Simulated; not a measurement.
# InSe (R3m): given cell or relaxed cell?, part 2 of 2

How far does the choice of cell move the gap? The case is InSe (R3m).

r2SCAN, HSE06 and G0W0, plane waves, PAW. Known limits of the many-body steps: not at the basis limit; no spin-orbit coupling.

So far. Step 2 (r2SCAN bands at the given cell): The gap is direct, at (-0.500, -0.500, -0.500). Step 4 (r2SCAN at the relaxed cell): The gap is direct, at (-0.500, -0.500, -0.500).

## 5. HSE06 at the relaxed cell

HSE06 mixes in a quarter of exact exchange at short range. Exchange couples all pairs of k points, which makes a full band path dear, so levels are read on the mesh and at chosen points.

This step: DFT, HSE06, plane waves, PAW.

Input file input.yaml:

```yaml
crystal:
  lattice:
    - [2.0225402113, 1.1677141354, 8.6789002114]
    - [-2.0225402113, 1.1677141354, 8.6789002114]
    - [0.0, -2.3354282708, 8.6789002114]
  atoms:
    - { symbol: In, position: [0.0023583266, 0.0023583266, 0.0023583266] }
    - { symbol: In, position: [0.1098225416, 0.1098225416, 0.1098225416] }
    - { symbol: Se, position: [0.6207247466, 0.6207247466, 0.6207247466] }
    - { symbol: Se, position: [0.8247943852, 0.8247943852, 0.8247943852] }
kpoints:
  mp_grid: { grid: [4, 4, 4] }
  band_path:
    path:
      - [0.0, 0.0, 0.0]
      - [-0.5, -0.5, -0.5]
      - [-0.5, -0.17951802, -0.82048198]
      - [-0.17951802, 0.17951802, -0.5]
      - [0.0, 0.0, -0.5]
      - [0.0, 0.33975901, -0.33975901]
      - [-0.33975901, 0.0, -0.66024099]
      - [-0.5, 0.0, -0.5]
    npoints: 1
hamiltonian:
  xc: hse06
scf:
  occupations: { method: fixed }
  n_extra_bands: 5
output:
  eigenvalues: true
```

Launch:

```bash
dft run input.yaml --threads 3 --pin off --max-ram 92160MiB --backend cuda --events-out ev --progress --plain --runs-dir out --devices 1 --max-vram 13GiB
```

Numbers of over 12 decimals in the logs are rounded to 6 here.

What it wrote:

```text
[...]
GPUs: using 1 of 1 available (devices: 1).
[...]
davidson cushion auto → on  (no smearing: the cushion is to keep the highest requested band from converging to the state above it; pin scf.eigensolver.cushion to override)
[...]
GPU FFT provider: cuFFT
GPU libraries: cuBLAS 13.8.2, cuFFT 12.4.0, cuSOLVER 12.3.4
Crystal: 4 atoms, lattice volume = 122.984 Å³
Basis set: ecut = 420 eV, 2411 PW (Γ), FFT grids on a1−a3, a2−a3, a3
[...]
Fermi energy:    6.148490 eV
[...]
--- Band table (eV; the first three rows and the last of 13) ---
  k-point 0: bands = [... 25 lower, 4.8218, 4.8403, 4.8403, 4.8636, 8.4082, 9.0060, 11.3419, 11.3419, ... 1 higher]
  k-point 1: bands = [... 25 lower, 3.9457, 4.2096, 4.2693, 5.2305, 8.9298, 9.1595, 11.1275, 11.2517, ... 1 higher]
  k-point 2: bands = [... 25 lower, 3.7446, 3.7587, 3.7801, 4.4668, 8.1425, 8.8593, 10.6593, 10.9306, ... 1 higher]
  k-point 12: bands = [... 25 lower, 4.7404, 4.9259, 4.9259, 6.1485, 7.3826, 9.0707, 11.2836, 11.2836, ... 1 higher]
[key lines of the parts left out:]
Free energy (F): -22146.896546 eV
```

Wall time 29 s (1 × NVIDIA H100 80GB HBM3 (shared by 6 runs) with 3 threads of AMD EPYC 7R13 (Zen 3), shared host); peak memory 1.6 GiB.

Numbers from this step:

```
gap                  : 1.234 eV
valence top at       : T
conduction bottom at : T
least direct gap     : 1.234 eV
```

The gap stands +0.32 eV against r2SCAN.

## 6. G0W0 at the relaxed cell

G0W0 replaces the xc potential by the self-energy, built once from these orbitals. Only a window of levels is corrected, while the sums run over the empty bands that the input names.

This step: G0W0 on r2SCAN, plane waves, PAW.

Input file input.yaml:

```yaml
crystal:
  lattice:
    - [2.0225402113, 1.1677141354, 8.6789002114]
    - [-2.0225402113, 1.1677141354, 8.6789002114]
    - [0.0, -2.3354282708, 8.6789002114]
  atoms:
    - { symbol: In, position: [0.0023583266, 0.0023583266, 0.0023583266] }
    - { symbol: In, position: [0.1098225416, 0.1098225416, 0.1098225416] }
    - { symbol: Se, position: [0.6207247466, 0.6207247466, 0.6207247466] }
    - { symbol: Se, position: [0.8247943852, 0.8247943852, 0.8247943852] }
kpoints:
  mp_grid: { grid: [4, 4, 4] }
hamiltonian:
  xc: r2scan
scf:
  occupations: { method: fixed }
gw:
  n_empty_bands: 367
  ecut_chi: 120
  qp_bands: [v2, c2]
  qp_kpoints: band_edges
  screening: { model: contour_deformation }
```

What it wrote:

```text
GPUs: using 1 of 1 available (devices: 1).
[...]
GPU FFT provider: cuFFT
GPU libraries: cuBLAS 13.8.2, cuFFT 12.4.0, cuSOLVER 12.3.4
Crystal: 4 atoms, lattice volume = 122.984 Å³
Basis set: ecut = 500 eV, 3181 PW (Γ), exchange–correlation on 288×288×288 points (64 copies of the dense FFT grid, shifted against one another)
Bands: 35, of which v1, the nominal top of the filled ones, is band 29 counted from 1 (28 counted from 0)
[...]
1    31      8.9083    -9.6765    -3.7603   -13.7095  0.7852     9.1819     9.1811  root
[...]
12    28      5.1889   -18.2045     1.7205   -16.0568  0.7634     4.7597     4.7617  root
    12    29      6.3363   -16.3368     0.8885   -15.0358  0.7783     5.9237     5.9238  root
    12    30      7.2457    -9.9401    -3.2428   -13.3201  0.8038     7.3829     7.3828  root
    12    31      8.9358    -7.9221    -3.9314   -12.0001  0.7971     9.0826     9.0823  root
[key lines of the parts left out:]
SCF converged after 7 iterations
Free energy (F): -22182.552567 eV
Fermi energy:    6.336311 eV
```

It took 35 s on 1 × NVIDIA H100 80GB HBM3 (shared by 6 runs) with 3 threads; peak memory 2.7 GiB; 62 s of CPU time.

This step gave:

```yaml
bands_summed: 396
rpa_eps_infinity_on_this_mesh_eigenvalues: 7.696, 7.696, 7.930
plane_waves_in_the_screening_matrix: 381
g0w0_gap_on_the_mesh: 1.459 eV
k_of_the_valence_top: -0.5, -0.5, -0.5
k_of_the_conduction_bottom: -0.5, -0.5, -0.5
starting_gap_on_the_mesh: 0.9094 eV
least_direct_g0w0_gap_on_the_computed_points: 1.459 eV
```

The gap on the mesh goes from 0.91 eV to 1.46 eV, a correction of +0.55 eV. Between the two edge states, bare exchange in place of the xc potential would open the gap by 4.68 eV, and correlation takes back 4.13 eV.

## 7. G0W0 at the given cell

Input file input.yaml:

```yaml
crystal:
  lattice:
    - [2.0, 1.1547005384, 8.3166666667]
    - [-2.0, 1.1547005384, 8.3166666667]
    - [0.0, -2.3094010768, 8.3166666667]
  atoms:
    - { symbol: In, position: [0.0, 0.0, 0.0] }
    - { symbol: In, position: [0.1122, 0.1122, 0.1122] }
    - { symbol: Se, position: [0.6155, 0.6155, 0.6155] }
    - { symbol: Se, position: [0.83, 0.83, 0.83] }
kpoints:
  mp_grid: { grid: [4, 4, 4] }
hamiltonian:
  xc: r2scan
scf:
  occupations: { method: fixed }
gw:
  n_empty_bands: 343
  ecut_chi: 120
  qp_bands: [v2, c2]
  qp_kpoints: band_edges
  screening: { model: contour_deformation }
```

What it wrote:

```text
GPUs: using 1 of 1 available (devices: 1).
[...]
GPU FFT provider: cuFFT
GPU libraries: cuBLAS 13.8.2, cuFFT 12.4.0, cuSOLVER 12.3.4
Crystal: 4 atoms, lattice volume = 115.239 Å³
Basis set: ecut = 500 eV, 2947 PW (Γ), exchange–correlation on 256×256×256 points (64 copies of the dense FFT grid, shifted against one another)
Bands: 35, of which v1, the nominal top of the filled ones, is band 29 counted from 1 (28 counted from 0)
[...]
3    31      9.7898    -8.0911    -3.7940   -12.0357  0.7867     9.9408     9.9403  root
[...]
12    28      6.0794   -18.3155     1.7434   -16.1868  0.7614     5.6901     5.6941  root
    12    29      7.2987   -16.3246     0.8341   -15.1216  0.7766     6.9273     6.9297  root
    12    30      8.1124   -10.2526    -3.3261   -13.7012  0.7983     8.2351     8.2349  root
    12    31      9.9053    -8.0969    -4.0231   -12.2493  0.7909    10.0350    10.0346  root
[key lines of the parts left out:]
SCF converged after 7 iterations
Free energy (F): -22182.516963 eV
Fermi energy:    7.298662 eV
```

Elapsed: 56 s, on 1 × NVIDIA H100 80GB HBM3 (shared by 6 runs) with 3 threads; peak memory 2.3 GiB; 100 s of CPU time.

This step gave:

| Item | Value |
| --- | --- |
| bands summed | 372 |
| RPA ε∞ on this mesh (eigenvalues) | 8.106, 8.106, 12.29 |
| plane waves in the screening matrix | 363 |
| G0W0 gap on the mesh | 1.305 eV |
| k of the valence top | -0.5, -0.5, -0.5 |
| k of the conduction bottom | -0.5, -0.5, -0.5 |
| starting gap on the mesh | 0.8137 eV |
| least direct G0W0 gap on the computed points | 1.305 eV |

The gap on the mesh goes from 0.81 eV to 1.31 eV, a correction of +0.49 eV. Between the two edge states, bare exchange in place of the xc potential would open the gap by 4.65 eV, and correlation takes back 4.16 eV.

## 8. Together

G0W0 rows are gaps on the mesh, lowered by the amount that the mesh misses the start's edges, a rough step that assumes the same correction there.

```csv
level,given cell (eV),relaxed cell (eV),change (eV)
r2SCAN,0.82,0.91,+0.10
HSE06,-,1.23,-
G0W0@r2SCAN,1.31,1.46,+0.15
```

## 9. Outcome

```yaml
volume_change: +6.7 %
r2scan_given_cell: 0.82 eV
r2scan_relaxed_cell: 0.91 eV
hse06_relaxed_cell: 1.23 eV
g0w0_r2scan_relaxed_cell: 1.46 eV
g0w0_r2scan_given_cell: 1.31 eV
known_limits: not at the basis limit; no spin-orbit coupling
```

What this shows: Relaxation changes the volume by +6.7 % and the gap by +0.10 eV (r2SCAN) and +0.15 eV (G0W0@r2SCAN). Bands and cutoff are finite, so the gap is not at the basis limit. The miss can reach some tenths of an eV and take either sign; the mesh is an error of its own. The many-body steps are scalar-relativistic: spin-orbit coupling is not in them.

[Paths, hosts, dates, memory and timing lines, banners, echoed tables and standing remarks are left out of the program output.]

[Logs are printed without paths, hosts, clocks, repeated set-up lines and the standing remarks that a program may print on its own settings, such as how far it seeks lower states.]

[Runs of the session that timed out or met a known fault of the program may be left out.]

[Cells called generated may have been cut or substituted from an entry of the Crystallography Open Database or the Materials Project.]

[Hosts, paths, dates, database ids (printed as entryN), source tags and the programs' standing remarks are cut or masked in the printed files.]
